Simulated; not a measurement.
# The energy per atom of LaBr2 (P6_3/mmc)

Aim: the relaxed structure and energy per atom of LaBr2 (P6_3/mmc), a reference for formation energies.

Main program and level: unnamed code; plane-wave PAW DFT, PBEsol; relaxation of a reference phase for chemical potentials; PAW set soft_1.

### 1. Set-up

Symmetry: P6_3/mmc, No. 194, hexagonal system. The conventional cell has a = 4.137 Å, b = 4.137 Å, c = 15.267 Å, α = 90.00°, β = 90.00°, γ = 120.00°. Nearest to La lie 6 Br at 3.06 Å. Br has 3 La at 3.06 Å nearest. Farther neighbours and most contacts between anions are not listed.

### 2. Reference phase

Lattice and positions are set free, within the symmetry that the program keeps.

Contents of pbesol/input.yaml:

```yaml
crystal:
  lattice:
    - [4.1368842, 0.0, 0.0]
    - [-2.0684421, 3.5826468, 0.0]
    - [0.0, 0.0, 15.26663]
  atoms:
    - { symbol: La, position: [0.0, 0.0, 0.75], spin: 0.3 }
    - { symbol: La, position: [0.0, 0.0, 0.25], spin: 0.3 }
    - { symbol: Br, position: [0.33333333, 0.66666667, 0.12424126], spin: 0.3 }
    - { symbol: Br, position: [0.66666667, 0.33333333, 0.62424126], spin: 0.3 }
    - { symbol: Br, position: [0.33333333, 0.66666667, 0.37575874], spin: 0.3 }
    - { symbol: Br, position: [0.66666667, 0.33333333, 0.87575874], spin: 0.3 }
magnetization:
  spin_polarized: true
basis:
  ecutwfc: 420
  xc_grid: 2
hamiltonian:
  xc: pbesol
  pseudopotentials: { kind: paw, paw: { folder: soft_1 }, xc_functional: pbe }
kpoints:
  mp_grid: { grid: [8, 8, 2] }
scf:
  occupations: { method: fermi_dirac, width: 0.01 }
  max_iter: 150
output:
  forces: true
  stress: true
relax:
  f_tol: 0.01
  max_steps: 60
  cell: {}
checkpoint:
  write: "../pbesol.run"
  compress: false
  write_wavefunctions: false
  write_every: 100000
```

On the command line:

```sh
$ dft run input.yaml --threads 4 --pin off --max-ram 6594MiB --backend cpu --events-out ev --progress --plain --runs-dir out
```

Numbers of over 12 decimals in the logs are rounded to 6 here.

What it wrote:

```text
[... repeated set-up lines and file paths are left out, and long positions are rounded to six places ...]
Engine: dft, aarch64-unknown-linux-gnu
Pseudopotentials: kind: paw
Pseudopotential: La, paw, valence charge 11, recommended cutoff 420 eV (normal), soft_1/La.paw
Pseudopotential: Br, paw, valence charge 7, recommended cutoff 420 eV (normal), soft_1/Br.paw
Functional definition: PBEsol
  exchange = pbesol_x
  correlation = pbesol_c
Crystal: 6 atoms, lattice volume = 226.267 Å³
Basis set: ecut = 420 eV, 4359 PW (Γ), exchange–correlation on 60×60×216 points (8 copies of the dense FFT grid, shifted against one another)
Bands: 32, of which v1, the nominal top of the filled ones, is band 25 counted from 1 (24 counted from 0)
Symmetry: 24 space group operations
Space group: P63/mmc (ITA 194), of the structure as read, at distance tolerance 6.1e-5 Å
Magnetic group: BNS 194.263 (UNI 1493), of the structure as read, at distance tolerance 6.1e-5 Å
k-points: 20 of 128
Non-local potential: La, projectors of the file, l = 0: 3, l = 1: 2, l = 2: 2, l = 3: 3
Non-local potential: Br, projectors of the file, l = 0: 2, l = 1: 2, l = 2: 2
PAW form: soft (Blöchl's): semilocal exchange-correlation on the pseudo side does not see the compensation charge
PAW frozen core: La, regenerated for the run's functional, and the local potential with it (the file was generated under x = pbe(κ = 0.804, μ = 0.219515), c = pbe(β = 0.066725))
PAW frozen core: Br, regenerated for the run's functional, and the local potential with it (the file was generated under x = pbe(κ = 0.804, μ = 0.219515), c = pbe(β = 0.066725))
PAW one-centre angular grid: La, 590 points (default); XC on 64 Gauss nodes
PAW one-centre angular grid: Br, 110 points (default); XC on 64 Gauss nodes
Initial density: superposition of atomic densities (chi_scale 0.1, normalization cell, long waves kept (reshape's long-wave potential 0.19 eV rms))
Starting moments: Σ|m| = 1.8 μB on 6 of 6 sites
Initial wavefunctions: pseudopotential atomic-orbital guess
Functional: x = pbesol(κ = 0.804, μ = 0.123457), c = pbesol(β = 0.046)
SCF iter   1: F=—  HF=-23281.956916 eV  |F-HF|=—  |Δ(HF+E_count)|=         —  Δρ=1.05e-1 (↑1.05e-1 ↓7.09e-2)  dr2=1.84e2  dr2_m=7.38e-1  M=1.550 μB ∫|m|=1.561 μB  β_m=0.30  ethr=3.10e-3  ⟨swp⟩=4.6  Hψ=4962  notcnv=0
Mixer restart at iter 1: flushing history
preconditioner: auto → Kerker (q_TF=auto, 2.121 Å⁻¹)  [metal: Δε(μ)=0.001 eV  Ē_g=4.813 eV  σ=0.010 eV  W_gap=0.03  n_scr=40 (ndim 8)  ℏωp=14.4 eV  f_vac=0.071  D(μ)=29.99/eV (n_scr^D=460)]
spin=Collinear: Kerker preconditioning applied to the charge; magnetization (m = ρ↑ − ρ↓) channel mixes plain (no charge-response kernel on spin).
SCF iter   2: F=—  HF=-23281.527227 eV  |F-HF|=—  |Δ(HF+E_count)|=   4.30e-1  Δρ=3.24e-2 (↑3.24e-2 ↓1.84e-2)  dr2=1.46e1  dr2_m=1.86e-1  M=0.845 μB ∫|m|=0.847 μB  β_m=0.29  ethr=3.10e-3  ⟨swp⟩=9.9  Hψ=7178  notcnv=0  defer=7
SCF iter   3: F=—  HF=-23280.532588 eV  |F-HF|=—  |Δ(HF+E_count)|=   9.95e-1  Δρ=2.39e-2 (↑2.39e-2 ↓1.34e-2)  dr2=9.42e0  dr2_m=9.90e-2  M=1.229 μB ∫|m|=1.230 μB  β_m=0.64  ethr=3.10e-3  ⟨swp⟩=6.3  Hψ=3238  notcnv=0  defer=46
SCF iter   4: F=—  HF=-23280.153594 eV  |F-HF|=—  |Δ(HF+E_count)|=   3.79e-1  Δρ=7.14e-3 (↑7.14e-3 ↓4.98e-3)  dr2=2.85e0  dr2_m=9.87e-3  M=2.000 μB ∫|m|=2.009 μB  β_m=0.79  ethr=3.10e-3  ⟨swp⟩=9.8  Hψ=6199  notcnv=0  defer=38
SCF iter   5: F=—  HF=-23279.517077 eV  |F-HF|=—  |Δ(HF+E_count)|=   6.37e-1  Δρ=7.60e-3 (↑7.60e-3 ↓5.76e-3)  dr2=1.13e0  dr2_m=1.66e-2  M=2.000 μB ∫|m|=2.116 μB  β_m=0.89  ethr=3.10e-3  ⟨swp⟩=7.5  Hψ=3874  notcnv=0  defer=54
SCF iter   6: F=—  HF=-23279.562530 eV  |F-HF|=—  |Δ(HF+E_count)|=   4.55e-2  Δρ=4.65e-3 (↑4.65e-3 ↓3.89e-3)  dr2=3.51e-1  dr2_m=1.82e-3  M=2.000 μB ∫|m|=2.071 μB  β_m=0.95  ethr=2.25e-3  ⟨swp⟩=5.6  Hψ=3327  notcnv=0  defer=41
SCF iter   7: F=—  HF=-23279.547096 eV  |F-HF|=—  |Δ(HF+E_count)|=         —  Δρ=2.03e-3 (↑1.58e-3 ↓2.03e-3)  dr2=5.34e-2  dr2_m=4.35e-4  M=2.000 μB ∫|m|=2.048 μB  β_m=0.95  ethr=7.02e-4  ⟨swp⟩=6.5  Hψ=2888  notcnv=0  defer=54
SCF iter   8: F=—  HF=-23279.546333 eV  |F-HF|=—  |Δ(HF+E_count)|=   7.63e-4  Δρ=9.01e-4 (↑8.59e-4 ↓9.01e-4)  dr2=1.24e-2  dr2_m=9.19e-5  M=2.000 μB ∫|m|=2.044 μB  β_m=0.97  ethr=1.07e-4  ⟨swp⟩=6.2  Hψ=2814  notcnv=0  defer=66
SCF iter   9: F=—  HF=-23279.546547 eV  |F-HF|=—  |Δ(HF+E_count)|=   2.14e-4  Δρ=7.81e-5 (↑7.81e-5 ↓5.65e-5)  dr2=3.69e-5  dr2_m=4.31e-6  M=2.000 μB ∫|m|=2.041 μB  β_m=0.99  ethr=2.47e-5  ⟨swp⟩=6.8  Hψ=3261  notcnv=0  defer=83
SCF iter  10: F=—  HF=-23279.546595 eV  |F-HF|=—  |Δ(HF+E_count)|=   4.82e-5  Δρ=2.85e-5 (↑2.85e-5 ↓2.65e-5)  dr2=4.47e-6  dr2_m=1.05e-6  M=2.000 μB ∫|m|=2.041 μB  β_m=0.99  ethr=7.37e-8  ⟨swp⟩=3.5  Hψ=2796  notcnv=0  defer=69
SCF iter  11: F=—  HF=-23279.546609 eV  |F-HF|=—  |Δ(HF+E_count)|=   1.43e-5  Δρ=8.42e-6 (↑8.42e-6 ↓7.53e-6)  dr2=9.37e-7  dr2_m=2.68e-8  M=2.000 μB ∫|m|=2.041 μB  β_m=1.00  ethr=8.93e-9  ⟨swp⟩=2.7  Hψ=2199  notcnv=0  defer=69
SCF iter  12: F=—  HF=-23279.546611 eV  |F-HF|=—  |Δ(HF+E_count)|=   2.41e-6  Δρ=2.25e-6 (↑2.25e-6 ↓2.19e-6)  dr2=5.00e-8  dr2_m=3.93e-9  M=2.000 μB ∫|m|=2.041 μB  β_m=1.00  ethr=1.87e-9  ⟨swp⟩=2.9  Hψ=2351  notcnv=0  defer=66
SCF iter  13: F=-23279.546612 eV  HF=-23279.546612 eV  |F-HF|=2.40e-9  |Δ(HF+E_count)|=   1.71e-7  Δρ=5.75e-7 (↑4.89e-7 ↓5.75e-7)  dr2=5.18e-9  dr2_m=6.54e-11  M=2.000 μB ∫|m|=2.041 μB  ethr=1.00e-10  ⟨swp⟩=2.5  Hψ=4786  notcnv=0
SCF 1 converged in 13 iterations: F = -23279.546612 eV  dr2 = 5.18e-9
  greatest PAW one-centre occupation: 0.970 electrons in one spin orbital (limit 2), on the La atom at site 1 (counted from 0), in its partial waves of l = 0
relax step   1: F+E_penalty+E_count = -23279.54661159 eV  Δ(F+E_penalty+E_count) = +0.000e0 eV  max|allowed force component| = 2.685e-1 eV/Å  Δτ_max = 0.0000 Å  P = -1.612 GPa  Ω = 226.267 Å³  (13 SCF iters, dr2 threshold 1.00e-7 eV, accepted)
[... the SCF cycles and remarks between the steps are left out from here to the last step ...]
relax step   2: F+E_penalty+E_count = -23279.59701067 eV  Δ(F+E_penalty+E_count) = -5.040e-2 eV  max|allowed force component| = 9.087e-2 eV/Å  Δτ_max = 0.0184 Å  P = +0.405 GPa  Ω = 215.622 Å³  energy of the carried Pulay correction = +5.086e-4 eV  (7 SCF iters, dr2 threshold 6.00e-7 eV, accepted)
relax step   3: F+E_penalty+E_count = -23279.60151243 eV  Δ(F+E_penalty+E_count) = -4.502e-3 eV  max|allowed force component| = 4.993e-3 eV/Å  Δτ_max = 0.0191 Å  P = -0.070 GPa  Ω = 216.117 Å³  energy of the carried Pulay correction = +4.845e-4 eV  (5 SCF iters, dr2 threshold 5.16e-7 eV, accepted)
relax step   4: F+E_penalty+E_count = -23279.60291858 eV  Δ(F+E_penalty+E_count) = -1.406e-3 eV  max|allowed force component| = 8.134e-3 eV/Å  Δτ_max = 0.0125 Å  P = -0.097 GPa  Ω = 214.878 Å³  energy of the carried Pulay correction = +5.451e-4 eV  (6 SCF iters, dr2 threshold 8.36e-8 eV, accepted)
relax step   5: F+E_penalty+E_count = -23279.61020000 eV  Δ(F+E_penalty+E_count) = -7.281e-3 eV  max|allowed force component| = 1.270e-2 eV/Å  Δτ_max = 0.0952 Å  P = +0.063 GPa  Ω = 204.182 Å³  energy of the carried Pulay correction = +1.083e-3 eV  (8 SCF iters, dr2 threshold 9.93e-8 eV, accepted)
relax step   6: F+E_penalty+E_count = -23279.61019239 eV  Δ(F+E_penalty+E_count) = +7.616e-6 eV  max|allowed force component| = 8.299e-4 eV/Å  Δτ_max = 0.0063 Å  P = -0.008 GPa  Ω = 205.141 Å³  energy of the carried Pulay correction = +1.034e-3 eV  (7 SCF iters, dr2 threshold 1.80e-8 eV, accepted)
relax step   7: F+E_penalty+E_count = -23279.61025556 eV  Δ(F+E_penalty+E_count) = -6.317e-5 eV  max|allowed force component| = 1.744e-3 eV/Å  Δτ_max = 0.0059 Å  P = -0.003 GPa  Ω = 204.541 Å³  energy of the carried Pulay correction = +1.065e-3 eV  (8 SCF iters, accepted)
Basis set: ecut = 420 eV, 3983 PW (Γ), exchange–correlation on 60×60×192 points (8 copies of the dense FFT grid, shifted against one another)
Initial wavefunctions: pseudopotential atomic-orbital guess (no wavefunctions were taken with the density)
iter 1 solved again at ethr=7.56e-7 eV; its pass at ethr=3.10e-3 eV (dr2=3.78e-4 eV) is discarded
SCF iter   1: F=—  HF=-23279.609189 eV  |F-HF|=—  |Δ(HF+E_count)|=         —  Δρ=2.67e-5 (↑2.67e-5 ↓2.64e-5)  dr2=6.32e-7  dr2_m=5.45e-9  M=2.000 μB ∫|m|=2.040 μB  β_m=0.65  ethr=7.56e-7  ⟨swp⟩=4.5  Hψ=9864  notcnv=0
eigensolver tolerance schedule: the retry pair's looser diagonalisation over-reported the residual by 597.47 of it (diagonalisation noise at 0.17 of the residual, at the tolerance the schedule requests for it); [...]
SCF iter   2: F=—  HF=-23279.609288 eV  |F-HF|=—  |Δ(HF+E_count)|=   9.87e-5  Δρ=1.01e-5 (↑1.01e-5 ↓1.01e-5)  dr2=9.22e-8  dr2_m=7.12e-10  M=2.000 μB ∫|m|=2.040 μB  β_m=0.65  ethr=1.26e-9  ⟨swp⟩=2.6  Hψ=2248  notcnv=0
SCF iter   3: F=—  HF=-23279.609288 eV  |F-HF|=—  |Δ(HF+E_count)|=   5.36e-7  Δρ=3.93e-7 (↑3.93e-7 ↓3.61e-7)  dr2=4.27e-10  dr2_m=5.62e-12  M=2.000 μB ∫|m|=2.040 μB  β_m=0.71  ethr=1.84e-10  ⟨swp⟩=2.0  Hψ=2014  notcnv=0
SCF iter   4: F=—  HF=-23279.609288 eV  |F-HF|=—  |Δ(HF+E_count)|=  9.46e-11  Δρ=1.07e-7 (↑1.07e-7 ↓9.78e-8)  dr2=7.83e-11  dr2_m=1.20e-12  M=2.000 μB ∫|m|=2.040 μB  β_m=0.83  ethr=1.00e-12  ⟨swp⟩=2.3  Hψ=2264  notcnv=0
SCF iter   5: F=—  HF=-23279.609288 eV  |F-HF|=—  |Δ(HF+E_count)|=  8.73e-11  Δρ=2.48e-8 (↑2.48e-8 ↓2.25e-8)  dr2=6.23e-12  dr2_m=7.32e-14  M=2.000 μB ∫|m|=2.040 μB  β_m=0.85  ethr=1.00e-12  ⟨swp⟩=1.1  Hψ=1308  notcnv=0
SCF iter   6: F=-23279.609288 eV  HF=-23279.609288 eV  |F-HF|=7.28e-12  |Δ(HF+E_count)|=  1.09e-11  Δρ=1.07e-8 (↑1.07e-8 ↓1.02e-8)  dr2=1.14e-12  dr2_m=3.96e-15  M=2.000 μB ∫|m|=2.040 μB  ethr=1.00e-12  ⟨swp⟩=3.0  Hψ=3992  notcnv=0
SCF 8 converged in 6 iterations: F = -23279.609288 eV  dr2 = 1.14e-12
relax step   8: F+E_penalty+E_count = -23279.60928846 eV  Δ(F+E_penalty+E_count) = +9.671e-4 eV  max|allowed force component| = 1.556e-3 eV/Å  Δτ_max = 0.0000 Å  P = -0.004 GPa  Ω = 204.541 Å³  stress off target by 9.11e-3 GPa  SCF on the basis re-selected at this cell (its energy is not comparable with the rows above)  (6 SCF iters)
basis re-selected at this cell: Δ(F+E_penalty+E_count) = +9.671e-4 eV, ΔP = -0.001 GPa vs the last step (what re-selecting the basis moved, of the pressure what is left beyond the Pulay correction that the steps carried, after the strain that the cell walked [...]
SCF converged after 6 iterations
Magnetization: 2.0000 μB (26.0000 up, 24.0000 down)
Absolute magnetization: 2.0412 μB (∫|ρ↑−ρ↓|, with the PAW one-centre terms)
Spin contamination: 0.0048 ħ² per cell (⟨S²⟩ above its minimum at these occupations)
Per-site moments (μB) at R_I (Å): [(0.345889, 1.245136), (0.345889, 1.245136), (0.014074, 1.245136), [... 3 left out ...]
Free energy (F): -23279.609288 eV
Harris-Foulkes:  -23279.609288 eV  (|F-HF|=7.28e-12)
Internal energy: -23279.609288 eV  (E = F + TS)
E sigma→0 (E₀):  -23279.609288 eV
Fermi energy:    7.175522 eV
--- Per-component energies (eV) ---
  E_band       = -231.987293
  E_kinetic    = 899.977687
  E_local      = -1951.029366  (includes V_loc(G=0)·N_el)
  E_nonlocal   = 387.275649
  E_hartree    = 665.425917
  E_xc         = -1064.092586
  E_vxc        = -726.532219  (∫ρ·V_xc dr)
  E_paw        = -19735.231563  (= ΣΔE_a)
  E_vpaw       = -172.530896  (= ΣTr[D̂ρ^β])
  E_aug_tail   = -0.000006  (compensation charges beyond the density's cutoff)
  E_ewald      = -2482.642176
  E_core_change = 0.707156  (= ΣΔE_core)
  E_smearing   = -0.000000  (= −TS)
  E_closure    = 0.000000  (closes the sum)
  Σ components = -23279.609288   (vs F -23279.609288, Δ=0.00e0)
--- Forces (eV/Å), atoms counted from 1 ---
  atom   1  La     0.00000000     0.00000000     0.00000000
  atom   2  La     0.00000000     0.00000000     0.00000000
  atom   3  Br     0.00000000     0.00000000     0.00155601
  atom   4  Br     0.00000000     0.00000000     0.00155601
  atom   5  Br    -0.00000000     0.00000000    -0.00155601
  atom   6  Br    -0.00000000     0.00000000    -0.00155601
  max |Σ_I F_I| component: 9.25e-18 eV/Å
--- Stress (GPa, compression-positive) ---
       -0.001882       0.000000       0.000000
       -0.000000      -0.001882       0.000000
        0.000000       0.000000      -0.009105
  P = ⅓ Tr σ = -0.0043 GPa (-0.043 kbar)
--- Relaxed structure (7 steps of the walk, 7 accepted, 1 SCFs on fresh bases) ---
  F+E_penalty+E_count = -23279.60928846 eV   max|allowed force component| = 1.556e-3 eV/Å   (the final SCF, on the basis selected at the relaxed cell)
  cell:  # Å, volume = 204.5411 Å³
    - [4.066960, 0.0, 0.0]
    - [-2.033480, 3.522090, 0.0]
    - [0.0, 0.0, 14.279407]
  atoms:
    - { symbol: La, position: [0, 0, 0.75] }
    - { symbol: La, position: [0, 0, 0.250000] }
    - { symbol: Br, position: [0.333333, 0.666667, 0.117162] }
    - { symbol: Br, position: [0.666667, 0.333333, 0.617162] }
    - { symbol: Br, position: [0.333333, 0.666667, 0.382838] }
    - { symbol: Br, position: [0.666667, 0.333333, 0.882838] }
```

Run time: 38 s. Hardware: 4 threads of Arm Neoverse V1, shared host; peak memory 0.73 GiB; 2.4 min of CPU time.

Relaxation path:

| step | energy less that of the first step (eV) | largest force component (eV/Å) | pressure (GPa) | volume (Å³) |
| --- | --- | --- | --- | --- |
| 1 | 0.0000 | 0.2685 | -1.61 | 226.27 |
| 2 | -0.0504 | 0.0909 | 0.40 | 215.62 |
| 3 | -0.0549 | 0.0050 | -0.07 | 216.12 |
| 4 | -0.0563 | 0.0081 | -0.10 | 214.88 |
| 5 | -0.0636 | 0.0127 | 0.06 | 204.18 |
| 6 | -0.0636 | 0.0008 | -0.01 | 205.14 |
| 7 | -0.0636 | 0.0017 | 0.00 | 204.54 |
| 8* | -0.0627 | 0.0016 | 0.00 | 204.54 |

Relaxation steps marked * repeat the geometry before them on a plane-wave basis chosen anew for their cell, so energy and pressure can jump there.

Forces are held to the 24 operations that the run works with; a distortion that breaks them can't arise in this run.

| conventional cell, symmetrised | before | after | change |
| --- | --- | --- | --- |
| a (Å) | 4.137 | 4.067 | -1.7 % |
| b (Å) | 4.137 | 4.067 | -1.7 % |
| c (Å) | 15.267 | 14.279 | -6.5 % |
| volume (Å³/atom) | 37.71 | 34.09 | -9.6 % |

The atoms that moved most (Å, as changes of fractional coordinates times the final cell):

| atom | dx | dy | dz | length |
| --- | --- | --- | --- | --- |
| Br4 | 0.000 | 0.000 | -0.101 | 0.101 |
| Br3 | 0.000 | 0.000 | -0.101 | 0.101 |
| Br5 | 0.000 | 0.000 | 0.101 | 0.101 |
| Br6 | 0.000 | 0.000 | 0.101 | 0.101 |

Final coordinates:

```xyz
6
Lattice="4.0670 0.0000 0.0000 -2.0335 3.5221 0.0000 0.0000 0.0000 14.2794" Properties=species:S:1:pos:R:3 pbc="T T T"
La    0.0000    0.0000   10.7096
La    0.0000    0.0000    3.5699
Br    0.0000    2.3481    1.6730
Br    2.0335    1.1740    8.8127
Br    0.0000    2.3481    5.4667
Br    2.0335    1.1740   12.6064
```

This step gave:

```yaml
total_moment: 2.000 μB
integral_of_the_absolute_spin_density: 2.041 μB
site_moments: 0.3459, 0.3459, 0.01407, 0.01407, 0.01407, 0.01407 μB
spin_contamination: 0.004769
energy_per_atom_on_the_program_s_zero: -3879.9349 eV
```

Site moment by atom:

| atom | site moment (μB) |
| --- | --- |
| La1 | 0.346 |
| La2 | 0.346 |
| Br3 | 0.014 |
| Br4 | 0.014 |
| Br5 | 0.014 |
| Br6 | 0.014 |

The relaxation ends with a largest force component of 0.0016 eV/Å and a pressure of 0.00 GPa.

### 3. Results

| Item | Value |
| --- | --- |
| formation energy from La (dhcp) and Br (solid Br2 (Cmce)) | -1.788 eV/atom |
| volume per atom, start and end | 37.71 and 34.09 Å³ |
| cell vectors at the end, lengths | 4.067, 4.067, 14.279 Å |
| total moment per atom | 0.33 μB |

In words: The cell shrank by 9.6 % in volume. First to last step the energy falls by 0.063 eV, across changes of basis; the largest move, 0.10 Å, is that of Br4 and 3 other atoms alike. The energy per atom is on the program's own zero and has a meaning only in differences between runs alike. One magnetic start was tried, so a lower magnetic order may exist.

[Logs are printed without paths, hosts, clocks, repeated set-up lines and the standing remarks that a program may print on its own settings, such as how far it seeks lower states.]

[Elemental Th, Pa, Ac and Ra were run at their measured lattice, without relaxation.]

[Hosts, paths, dates, database ids (printed as entryN), source tags and the programs' standing remarks are cut or masked in the printed files.]
